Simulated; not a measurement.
# Quasiparticle gap of SbSI (Pna2_1)

Wanted: the gap of SbSI (Pna2_1) with a many-body correction, and the time that it takes.

Main program and level: unnamed code; LDA, then G0W0 on it, plane waves, PAW.

**Experimental background.**

- Gap 2 eV: indirect gap from absorption edge; optical absorption (earlier work); 80 K; bulk crystal (crystal from earlier literature) (quoted in “Charge carrier coupling to the soft phonon mode in a ferroelectric semiconductor”, 2022, arxiv:2205.10960).

**1. The structure**

Symmetry: Pna2_1, No. 33, orthorhombic system. The conventional cell has a = 9.151 Å, b = 10.703 Å, c = 4.143 Å, α = 90.00°, β = 90.00°, γ = 90.00°. Nearest to Sb lie 3 S at 2.49 to 2.78 Å and 2 I at 3.07 to 3.18 Å. Nearest to S lie 3 Sb at 2.49 to 2.78 Å. Nearest to I lie 2 Sb at 3.07 to 3.18 Å. Farther neighbours and most contacts between anions are not listed.

The cell and positions are those that the Materials Project relaxed with its own functionals (PBE, PBE+U or r2SCAN), kept fixed. Spin-orbit coupling is left out unless a step names it. The default PAW set here is soft_2. Its files were made with PBE.

**2. Bands along the symmetry lines**

Levels along a band path and on the mesh show where this functional puts the band edges.

This step: DFT, LDA, plane waves, PAW.

input.yaml reads:

```yaml
crystal:
  lattice:
    - [9.150549, 0.0, 0.0]
    - [0.0, 10.702902, 0.0]
    - [0.0, 0.0, 4.14322]
  atoms:
    - { symbol: Sb, position: [0.604376, 0.377816, 0.281016] }
    - { symbol: Sb, position: [0.395624, 0.622184, 0.781016] }
    - { symbol: Sb, position: [0.895624, 0.877816, 0.781016] }
    - { symbol: Sb, position: [0.104376, 0.122184, 0.281016] }
    - { symbol: S, position: [0.350023, 0.459803, 0.267326] }
    - { symbol: S, position: [0.649977, 0.540197, 0.767326] }
    - { symbol: S, position: [0.149977, 0.959803, 0.767326] }
    - { symbol: S, position: [0.850023, 0.040197, 0.267326] }
    - { symbol: I, position: [0.009848, 0.68223, 0.260958] }
    - { symbol: I, position: [0.990152, 0.31777, 0.760958] }
    - { symbol: I, position: [0.490152, 0.18223, 0.760958] }
    - { symbol: I, position: [0.509848, 0.81777, 0.260958] }
kpoints:
  mp_grid: { grid: [4, 2, 6] }
  band_path:
    path:
      - [[0.0, 0.0, 0.0], [0.5, 0.0, 0.0], [0.5, 0.5, 0.0], [0.0, 0.5, 0.0], [0.0, 0.0, 0.0], [0.0, 0.0, 0.5], [0.5, 0.0, 0.5], [0.5, 0.5, 0.5], [0.0, 0.5, 0.5], [0.0, 0.0, 0.5]]
      - [[0.5, 0.0, 0.0], [0.5, 0.0, 0.5]]
      - [[0.0, 0.5, 0.0], [0.0, 0.5, 0.5]]
      - [[0.5, 0.5, 0.0], [0.5, 0.5, 0.5]]
    npoints: 10
hamiltonian:
  xc: lda
scf:
  occupations: { method: fermi_dirac, width: 0.02 }
  n_extra_bands: 8
output:
  eigenvalues: true
```

Launch:

```sh
$ dft run input.yaml --threads 24 --pin off --max-ram 82944MiB --backend cuda --events-out ev --progress --plain --runs-dir out --devices 1 --max-vram 78GiB
```

Numbers of over 12 decimals in the logs are rounded to 6 here.

Log:

```text
scf.n_extra_bands = 8 over 76 filled bands (N_el = 152.0): the run solves 84 bands
GPUs: using 1 of 1 available (devices: 1).
Engine: dft, aarch64-unknown-linux-gnu
Pseudopotentials: kind: paw
Pseudopotential: Sb, paw, valence charge 15, recommended cutoff 420 eV (normal), Sb.paw
Pseudopotential: S, paw, valence charge 6, recommended cutoff 420 eV (normal), S.paw
Pseudopotential: I, paw, valence charge 17, recommended cutoff 420 eV (normal), I.paw
Functional definition: SPW92
  exchange = slater_x
  correlation = pw_c
device memory: the entry about to start is reckoned to put 7.6 GiB on a device that reports 163.4 GiB free (of which the cap on the GPU budget leaves the run 78.0 GiB)
GPU FFT provider: cuFFT
GPU libraries: cuBLAS 13.8.1, cuFFT 12.4.0, cuSOLVER 12.3.2
GPU matrix products: emulated (plane waves: as basis.precision tells), large ones in fixed point in workspaces of 1.00 GiB
Crystal: 12 atoms, lattice volume = 405.776 Å³
Basis set: ecut = 420 eV, 7949 PW (Γ)
Bands: 84, of which v1, the nominal top of the filled ones, is band 76 counted from 1 (75 counted from 0)
Symmetry: 4 space group operations
Space group: Pna21 (ITA 33), of the structure as read, at distance tolerance 7.4e-5 Å
k-points: 24 of 48 (time reversal used)
Non-local potential: Sb, projectors of the file, l = 0: 2, l = 1: 2, l = 2: 2, l = 3: 2
Non-local potential: S, projectors of the file, l = 0: 2, l = 1: 2, l = 2: 2
Non-local potential: I, projectors of the file, l = 0: 2, l = 1: 2, l = 2: 2, l = 3: 2
PAW form: soft (Blöchl's): semilocal exchange-correlation on the pseudo side does not see the compensation charge
PAW frozen core: Sb, regenerated for the run's functional, and the local potential with it (the file was generated under x = pbe(κ = 0.804, μ = 0.219515), c = pbe(β = 0.066725))
PAW frozen core: S, regenerated for the run's functional, and the local potential with it (the file was generated under x = pbe(κ = 0.804, μ = 0.219515), c = pbe(β = 0.066725))
PAW frozen core: I, regenerated for the run's functional, and the local potential with it (the file was generated under x = pbe(κ = 0.804, μ = 0.219515), c = pbe(β = 0.066725))
PAW one-centre angular grid: Sb, 590 points (default); XC on 64 Gauss nodes
PAW one-centre angular grid: S, 110 points (default); XC on 64 Gauss nodes
PAW one-centre angular grid: I, 590 points (default); XC on 64 Gauss nodes
Initial density: superposition of atomic densities (neutral atoms: chi_scale 0, normalization atom), corrected by the library's trained network
Initial wavefunctions: pseudopotential atomic-orbital guess
GPU buffer pool allocated for 138240 grid points (all kernels)
GPU transforms: local potential and band sums: pruned to the plane-wave sphere, on 64×72×27
Functional: x = slater, c = lda
SCF iter   1: F=—  HF=-58248.122690 eV  |F-HF|=—  |Δ(HF+E_count)|=         —  Δρ=5.42e-3  dr2=1.21e-1  ethr=1.77e-3  ⟨swp⟩=6.8  Hψ=8352  notcnv=0
preconditioner: auto → Resta (q_TF=auto, 2.316 Å⁻¹)  ε∞=5.4  [insulator: Δε(μ)=1.519 eV  Ē_g=7.494 eV  σ=0.020 eV  W_gap=1.00  n_scr=82 (ndim 8)  ℏωp=15.6 eV  f_vac=0.065  D(μ)=0.00/eV (n_scr^D=0)  ε∞_Penn≈5.4]
SCF iter   2: F=—  HF=-58248.090101 eV  |F-HF|=—  |Δ(HF+E_count)|=   3.26e-2  Δρ=2.75e-3  dr2=1.63e-2  ethr=7.97e-5  ⟨swp⟩=2.6  Hψ=3944  notcnv=0  defer=48
SCF iter   3: F=—  HF=-58248.086667 eV  |F-HF|=—  |Δ(HF+E_count)|=   3.43e-3  Δρ=6.83e-4  dr2=2.11e-3  ethr=1.07e-5  ⟨swp⟩=2.0  Hψ=3456  notcnv=0  defer=48
SCF iter   4: F=—  HF=-58248.086967 eV  |F-HF|=—  |Δ(HF+E_count)|=   3.00e-4  Δρ=1.96e-4  dr2=2.14e-4  ethr=1.39e-6  ⟨swp⟩=2.0  Hψ=2540  notcnv=0  defer=48
SCF iter   5: F=—  HF=-58248.085850 eV  |F-HF|=—  |Δ(HF+E_count)|=   1.12e-3  Δρ=4.08e-5  dr2=1.47e-5  ethr=1.41e-7  ⟨swp⟩=2.2  Hψ=3061  notcnv=0  defer=48
SCF iter   6: F=—  HF=-58248.086702 eV  |F-HF|=—  |Δ(HF+E_count)|=   8.52e-4  Δρ=1.23e-5  dr2=8.78e-7  ethr=9.65e-9  ⟨swp⟩=2.0  Hψ=3091  notcnv=0  defer=48
SCF iter   7: F=—  HF=-58248.086702 eV  |F-HF|=—  |Δ(HF+E_count)|=   7.17e-8  Δρ=4.03e-6  dr2=1.16e-7  ethr=6.58e-11  ⟨swp⟩=8.8  Hψ=6991  notcnv=0
SCF iter   8: F=-58248.086702 eV  HF=-58248.086702 eV  |F-HF|=9.46e-10  |Δ(HF+E_count)|=   9.02e-9  Δρ=9.81e-7  dr2=8.90e-9  ethr=6.58e-11  ⟨swp⟩=3.0  Hψ=3997  notcnv=0
SCF 1 converged in 8 iterations: F = -58248.086702 eV  dr2 = 8.90e-9
  greatest PAW one-centre occupation: 1.000 electrons in one spin orbital (limit 2), on the I atom at site 11 (counted from 0), in its partial waves of l = 2
device memory: the entry about to start is reckoned to put 33.2 GiB on a device that reports 163.4 GiB free (of which the cap on the GPU budget leaves the run 78.0 GiB)
NSCF: frozen V_eff on 124 k-points, pencils in batches of 32, up to order 372
SCF converged after 8 iterations
Free energy (F): -58248.086702 eV
Harris-Foulkes:  -58248.086702 eV  (|F-HF|=9.46e-10)
Internal energy: -58248.086702 eV  (E = F + TS)
E sigma→0 (E₀):  -58248.086702 eV
Fermi energy:    5.622306 eV
--- Per-component energies (eV) ---
  E_band       = -2508.616631
  E_kinetic    = 2005.573869
  E_local      = -16785.102794  (includes V_loc(G=0)·N_el)
  E_nonlocal   = 1236.082421
  E_hartree    = 7974.092126
  E_xc         = -1439.504102
  E_vxc        = -1246.475392  (∫ρ·V_xc dr)
  E_paw        = -38612.847817  (= ΣΔE_a)
  E_vpaw       = -3666.876815  (= ΣTr[D̂ρ^β])
  E_aug_tail   = 0.000219  (compensation charges beyond the density's cutoff)
  E_ewald      = -12632.353568
  E_core_change = 5.972944  (= ΣΔE_core)
  E_smearing   = -0.000000  (= −TS)
  E_closure    = -0.000000  (closes the sum)
  Σ components = -58248.086702   (vs F -58248.086702, Δ=0.00e0)
--- Band table (eV; the first three rows and the last of 24) ---
  k-point 0: bands = [... 72 lower, 4.3037, 4.3305, 4.5290, 4.7020, 6.6846, 6.7093, 7.1476, 7.2480, ... 4 higher]
  k-point 1: bands = [... 72 lower, 4.5741, 4.5935, 4.6849, 4.7788, 7.0530, 7.1022, 7.1505, 7.1695, ... 4 higher]
  k-point 2: bands = [... 72 lower, 4.3973, 4.3986, 4.4960, 4.5127, 6.8856, 7.5726, 7.5993, 7.8611, ... 4 higher]
  k-point 23: bands = [... 72 lower, 4.3979, 4.3979, 4.4045, 4.4045, 7.3532, 7.3532, 7.4096, 7.4096, ... 4 higher]
```

Run time: 2.6 s. Hardware: 1 × NVIDIA GB200 (shared by 2 runs) with 24 threads of Arm Neoverse V2, shared host; peak memory 1.3 GiB.

This step gave:

* filled bands: 76
* gap: 1.545 eV
* valence top at: k = (0.500, 0.000, 0.150)
* conduction bottom at: S
* least direct gap: 1.677 eV

Over mesh and path the gap is 1.545 eV, from k = (0.500, 0.000, 0.150) to k = (0.500, 0.500, 0.000). The least direct gap found is 1.677 eV, at k = (0.500, 0.500, 0.000). On the 4×2×6 mesh alone the same run gives 1.553 eV, so that mesh misses an edge of LDA: 1.553 − 1.545 = +0.008 eV.

Electronic bands along the path, in eV, zero at the top of the highest nominally filled band:

| point | band 73 | band 74 | band 75 | band 76 | band 77 | band 78 | band 79 | band 80 |
| --- | --- | --- | --- | --- | --- | --- | --- | --- |
| Γ | -0.54 | -0.52 | -0.32 | -0.14 | 1.84 | 1.86 | 2.30 | 2.40 |
| halfway | -0.55 | -0.53 | -0.24 | -0.06 | 1.91 | 1.92 | 2.25 | 2.37 |
| X | -0.50 | -0.50 | -0.09 | -0.09 | 2.08 | 2.08 | 2.11 | 2.11 |
| halfway | -0.39 | -0.39 | -0.11 | -0.11 | 1.75 | 1.75 | 2.33 | 2.33 |
| S | -0.22 | -0.22 | -0.13 | -0.13 | 1.54 | 1.54 | 2.38 | 2.38 |
| halfway | -0.24 | -0.24 | -0.13 | -0.13 | 1.59 | 1.59 | 2.29 | 2.29 |
| Y | -0.27 | -0.27 | -0.13 | -0.13 | 1.68 | 1.68 | 2.18 | 2.18 |
| halfway | -0.48 | -0.43 | -0.21 | -0.08 | 1.73 | 1.91 | 2.04 | 2.32 |
| Γ | -0.54 | -0.52 | -0.32 | -0.14 | 1.84 | 1.86 | 2.30 | 2.40 |
| halfway | -0.40 | -0.24 | -0.23 | -0.14 | 2.02 | 2.46 | 2.49 | 2.66 |
| Z | -0.71 | -0.71 | -0.64 | -0.64 | 2.50 | 2.50 | 3.11 | 3.11 |
| halfway | -0.68 | -0.68 | -0.67 | -0.67 | 2.64 | 2.64 | 3.00 | 3.00 |
| U | -0.64 | -0.64 | -0.64 | -0.64 | 2.84 | 2.84 | 2.84 | 2.84 |
| halfway | -0.57 | -0.57 | -0.57 | -0.57 | 2.66 | 2.66 | 2.71 | 2.71 |
| R | -0.45 | -0.45 | -0.44 | -0.44 | 2.51 | 2.51 | 2.56 | 2.56 |
| halfway | -0.53 | -0.53 | -0.28 | -0.28 | 2.45 | 2.45 | 2.50 | 2.50 |
| T | -0.53 | -0.53 | -0.20 | -0.20 | 2.41 | 2.41 | 2.48 | 2.48 |
| halfway | -0.60 | -0.60 | -0.37 | -0.37 | 2.44 | 2.44 | 2.78 | 2.78 |
| Z | -0.71 | -0.71 | -0.64 | -0.64 | 2.50 | 2.50 | 3.11 | 3.11 |
| jump to X | -0.50 | -0.50 | -0.09 | -0.09 | 2.08 | 2.08 | 2.11 | 2.11 |
| halfway | -0.40 | -0.40 | -0.22 | -0.22 | 1.94 | 1.94 | 2.53 | 2.53 |
| U | -0.64 | -0.64 | -0.64 | -0.64 | 2.84 | 2.84 | 2.84 | 2.84 |
| jump to Y | -0.27 | -0.27 | -0.13 | -0.13 | 1.68 | 1.68 | 2.18 | 2.18 |
| halfway | -0.38 | -0.38 | -0.32 | -0.32 | 2.27 | 2.27 | 2.54 | 2.54 |
| T | -0.53 | -0.53 | -0.20 | -0.20 | 2.41 | 2.41 | 2.48 | 2.48 |
| jump to S | -0.22 | -0.22 | -0.13 | -0.13 | 1.54 | 1.54 | 2.38 | 2.38 |

**3. G0W0 on the 2×2×4 mesh**

G0W0 replaces the xc potential by a self-energy built once from the orbitals of the start. Levels are corrected in the window of bands that the input names, at points of the mesh.

This step: G0W0 on LDA, plane waves, PAW.

input.yaml, the sections that differ from step 2:

```yaml
kpoints:
  mp_grid: { grid: [2, 2, 4] }
scf:
  occupations: { method: fixed }
gw:
  n_empty_bands: 921
  ecut_chi: 100.0
  qp_bands: [v4, c4]
  qp_kpoints: band_edges
  screening: { model: contour_deformation }
# crystal, hamiltonian: as in step 2
# output: removed
```

Log:

```text
GPUs: using 1 of 1 available (devices: 1).
[...]
Crystal: 12 atoms, lattice volume = 405.776 Å³
Basis set: ecut = 420 eV, 7949 PW (Γ)
Bands: 92, of which v1, the nominal top of the filled ones, is band 76 counted from 1 (75 counted from 0)
Symmetry: 4 space group operations
[...]
k-points: 12 of 16 (time reversal used)
[...]
SCF iter   1: F=—  HF=-58248.107468 eV  |F-HF|=—  |Δ(HF+E_count)|=         —  Δρ=5.38e-3  dr2=1.19e-1  ethr=1.77e-3  ⟨swp⟩=5.2  Hψ=3619  notcnv=0  defer=161
[...]
SCF iter   8: F=-58248.069487 eV  HF=-58248.069487 eV  |F-HF|=7.20e-10  |Δ(HF+E_count)|=  1.24e-10  Δρ=9.26e-7  dr2=6.82e-9  ethr=6.58e-11  ⟨swp⟩=15.5  Hψ=5062  notcnv=0
SCF 1 converged in 8 iterations: F = -58248.069487 eV  dr2 = 6.82e-9
[...]
NSCF: frozen V_eff on 12 k-points
[...]
SCF converged after 8 iterations
[...]
3    80      7.0201    -9.1802    -3.6379   -13.3228  0.7544     7.5302     7.5248  root
     4    73      4.4698   -16.8680     1.6075   -14.9524  0.7272     4.1594     4.1618  root
     4    74      4.4698   -16.8680     1.6075   -14.9524  0.7272     4.1594     4.1618  root
     4    75      4.5268   -16.6955     1.4472   -14.9601  0.7304     4.2368     4.2387  root
     4    76      4.5268   -16.6955     1.4472   -14.9601  0.7304     4.2368     4.2387  root
     4    77      7.1132    -9.4814    -3.5841   -13.5525  0.7537     7.6052     7.6002  root
     4    78      7.1132    -9.4814    -3.5841   -13.5525  0.7537     7.6052     7.6002  root
     4    79      7.3872   -10.0268    -3.5883   -14.1380  0.7499     7.9162     7.9101  root
     4    80      7.3872   -10.0268    -3.5883   -14.1380  0.7499     7.9162     7.9101  root
     5    73      4.3143   -17.1684     2.2103   -14.4753  0.7175     3.8234     3.8314  root
     5    74      4.3143   -17.1684     2.2103   -14.4753  0.7175     3.8234     3.8314  root
     5    75      4.6474   -17.0714     1.5779   -15.1550  0.7312     4.3061     4.3089  root
     5    76      4.6474   -17.0714     1.5779   -15.1550  0.7312     4.3061     4.3089  root
     5    77      7.2596    -8.8452    -3.6792   -13.0146  0.7593     7.7548     7.7498  root
     5    78      7.2596    -8.8452    -3.6792   -13.0146  0.7593     7.7548     7.7498  root
     5    79      7.3221    -9.1768    -3.5375   -13.1819  0.7526     7.7943     7.7896  root
     5    80      7.3221    -9.1768    -3.5375   -13.1819  0.7526     7.7943     7.7896  root
     6    73      4.3433   -17.3787     1.9431   -15.0645  0.7222     3.9684     3.9722  root
     6    74      4.3433   -17.3787     1.9431   -15.0645  0.7222     3.9684     3.9722  root
     6    75      4.7574   -17.1497     1.7315   -15.0547  0.7286     4.3906     4.3939  root
     6    76      4.7574   -17.1497     1.7315   -15.0547  0.7286     4.3906     4.3939  root
     6    77      6.9214    -9.0562    -3.6767   -13.2429  0.7560     7.4367     7.4313  root
     6    78      6.9214    -9.0562    -3.6767   -13.2429  0.7560     7.4367     7.4313  root
     6    79      6.9515   -10.2162    -3.4375   -14.1494  0.7545     7.4524     7.4472  root
     6    80      6.9515   -10.2162    -3.4375   -14.1494  0.7545     7.4524     7.4472  root
     7    73      4.4460   -16.7984     1.4779   -15.0322  0.7295     4.1556     4.1577  root
     7    74      4.4460   -16.7984     1.4779   -15.0322  0.7295     4.1556     4.1577  root
     7    75      4.6324   -16.8004     1.4543   -15.0531  0.7314     4.3374     4.3395  root
     7    76      4.6324   -16.8004     1.4543   -15.0531  0.7314     4.3374     4.3395  root
     7    77      6.7859    -9.3232    -3.4499   -13.2419  0.7606     7.2587     7.2547  root
     7    78      6.7859    -9.3232    -3.4499   -13.2419  0.7606     7.2587     7.2547  root
     7    79      7.3722    -9.7725    -3.6179   -13.9194  0.7519     7.9074     7.9012  root
     7    80      7.3722    -9.7725    -3.6179   -13.9194  0.7519     7.9074     7.9012  root
     9    73      4.6313   -16.9772     1.4552   -15.2108  0.7338     4.3178     4.3201  root
     9    74      4.6313   -16.9772     1.4552   -15.2108  0.7338     4.3178     4.3201  root
     9    75      4.7132   -17.0568     1.6805   -15.0330  0.7282     4.3670     4.3699  root
     9    76      4.7132   -17.0568     1.6805   -15.0330  0.7282     4.3670     4.3699  root
     9    77      6.3900    -9.2783    -3.4517   -13.2238  0.7653     6.8882     6.8839  root
     9    78      6.3900    -9.2783    -3.4517   -13.2238  0.7653     6.8882     6.8839  root
     9    79      7.2273   -10.2783    -3.4513   -14.2482  0.7514     7.7516     7.7460  root
[...]
10    77      7.0502    -9.6053    -3.5454   -13.6352  0.7546     7.5396     7.5348  root
    10    78      7.0941    -9.5501    -3.5851   -13.6242  0.7537     7.5881     7.5831  root
    10    79      7.6980    -9.6890    -3.8880   -14.1399  0.7433     8.2693     8.2609  root
    10    80      7.7365   -10.5305    -3.6696   -14.7437  0.7437     8.2879     8.2800  root
    11    73      4.3999   -16.9110     1.8098   -14.7134  0.7251     4.0078     4.0121  root
    11    74      4.3999   -16.9110     1.8098   -14.7134  0.7251     4.0078     4.0121  root
    11    75      4.4065   -16.9143     1.8275   -14.6916  0.7251     4.0067     4.0112  root
    11    76      4.4065   -16.9143     1.8275   -14.6916  0.7251     4.0067     4.0112  root
    11    77      7.3528    -9.3503    -3.6095   -13.4586  0.7529     7.8570     7.8516  root
    11    78      7.3528    -9.3503    -3.6095   -13.4586  0.7529     7.8570     7.8516  root
    11    79      7.4092    -9.3569    -3.6279   -13.4842  0.7521     7.9141     7.9085  root
    11    80      7.4092    -9.3569    -3.6279   -13.4842  0.7521     7.9141     7.9085  root
```

Elapsed: 47 s, on 1 × NVIDIA GB200 (shared by 2 runs) with 24 threads; peak memory 4.8 GiB; 2.1 min of CPU time.

Numbers from this step:

```yaml
bands_summed: 997
rpa_eps_infinity_on_this_mesh_eigenvalues: 5.161, 8.072, 12.29
plane_waves_in_the_screening_matrix: 929
q_points_in_the_mesh: 16
g0w0_gap_over_the_corrected_points: 2.459 eV
k_of_the_valence_top: 0, 0, 0.25
k_of_the_conduction_bottom: -0.5, -0.5, 0
starting_gap_on_the_mesh: 1.633 eV
z_at_the_valence_top: 0.7333
z_at_the_conduction_bottom: 0.7653
least_direct_g0w0_gap_over_the_corrected_points: 2.514 eV
```

Over 10 of 12 irreducible mesh points the G0W0 gap is 2.459 eV, from k = (0.000, 0.000, 0.250) to k = (-0.500, -0.500, 0.000). The LDA gap of this run on the mesh is 1.633 eV. Other states bound it: the two that bound the G0W0 gap lie 1.684 eV apart in LDA, so state for state the correction is 2.459 − 1.684 = +0.775 eV, while gap against gap it is 2.459 − 1.633 = +0.826 eV. The start of this run differs from the step before in mesh (4×2×6 and 2×2×4).

Labels follow the order of the start: v1 is the top filled band, c1 the lowest empty one; levels that stay degenerate share a row, the window can cut a multiplet, doubted levels are not marked in this list, bands outside the window were not corrected, and the list may be a part of the corrected levels. Levels before and after the correction, in eV, zero at the valence-band top of each column:

```
           conduction bottom  valence top
Kohn-Sham               1.63         0.00
     G0W0               2.46         0.00
```

```
                         level  occupation  energy (eV)
Kohn-Sham        (0 0 0.25) v3           2       -0.152
Kohn-Sham        (0 0 0.25) v2           2       -0.140
Kohn-Sham        (0 0 0.25) v1           2       -0.052
Kohn-Sham        (0 0 0.25) c1           0        2.113
Kohn-Sham        (0 0 0.25) c2           0        2.547
Kohn-Sham        (0 0 0.25) c3           0        2.578
Kohn-Sham     (-0.5 -0.5 0) v3           2       -0.126
Kohn-Sham  (-0.5 -0.5 0) v2-v1           2       -0.044
Kohn-Sham  (-0.5 -0.5 0) c1-c2           0        1.633
Kohn-Sham     (-0.5 -0.5 0) c3           0        2.470
     G0W0        (0 0 0.25) v3           2       -0.088
     G0W0        (0 0 0.25) v2           2       -0.127
     G0W0        (0 0 0.25) v1           2        0.000
     G0W0        (0 0 0.25) c1           0        2.907
     G0W0        (0 0 0.25) c2           0        3.405
     G0W0        (0 0 0.25) c3           0        3.420
     G0W0     (-0.5 -0.5 0) v3           2       -0.105
     G0W0  (-0.5 -0.5 0) v2-v1           2       -0.055
     G0W0  (-0.5 -0.5 0) c1-c2           0        2.459
     G0W0     (-0.5 -0.5 0) c3           0        3.321
```

The parts of the quasiparticle energy for the two states that bound the G0W0 gap, in eV on the run's own scale (QP = start + Σx + Σc − Vxc, with Σc at the quasiparticle energy):

```csv
edge,k,band,start,Σx,Σc,Vxc,Z,QP
valence top,"(0.000, 0.000, 0.250)",76,4.706,−16.992,1.386,−15.325,0.733,4.425
conduction bottom,"(-0.500, -0.500, 0.000)",77,6.390,−9.278,−3.452,−13.224,0.765,6.884
```

(Continued in part 2 of 2.)

[Paths, hosts, dates, memory and timing lines, banners, echoed tables and standing remarks are left out of the program output.]

[Logs are printed without paths, hosts, clocks, repeated set-up lines and the standing remarks that a program may print on its own settings, such as how far it seeks lower states.]

[Runs of the session that timed out or met a known fault of the program may be left out.]

[Cells called generated may have been cut or substituted from an entry of the Crystallography Open Database or the Materials Project.]

[Hosts, paths, dates, database ids (printed as entryN), source tags and the programs' standing remarks are cut or masked in the printed files.]

[Where an RPA ε∞ is given, it is that of the G0W0 mesh and is not shown converged in it. Names of k-points follow the symmetry that the program found, which can be lower than the space group named. Band edges on a path are those of the sampled points; other points can move an edge, and change direct to indirect where valleys lie close.]

[Hybrid gaps are those of their k-mesh and are not shown converged in it.]
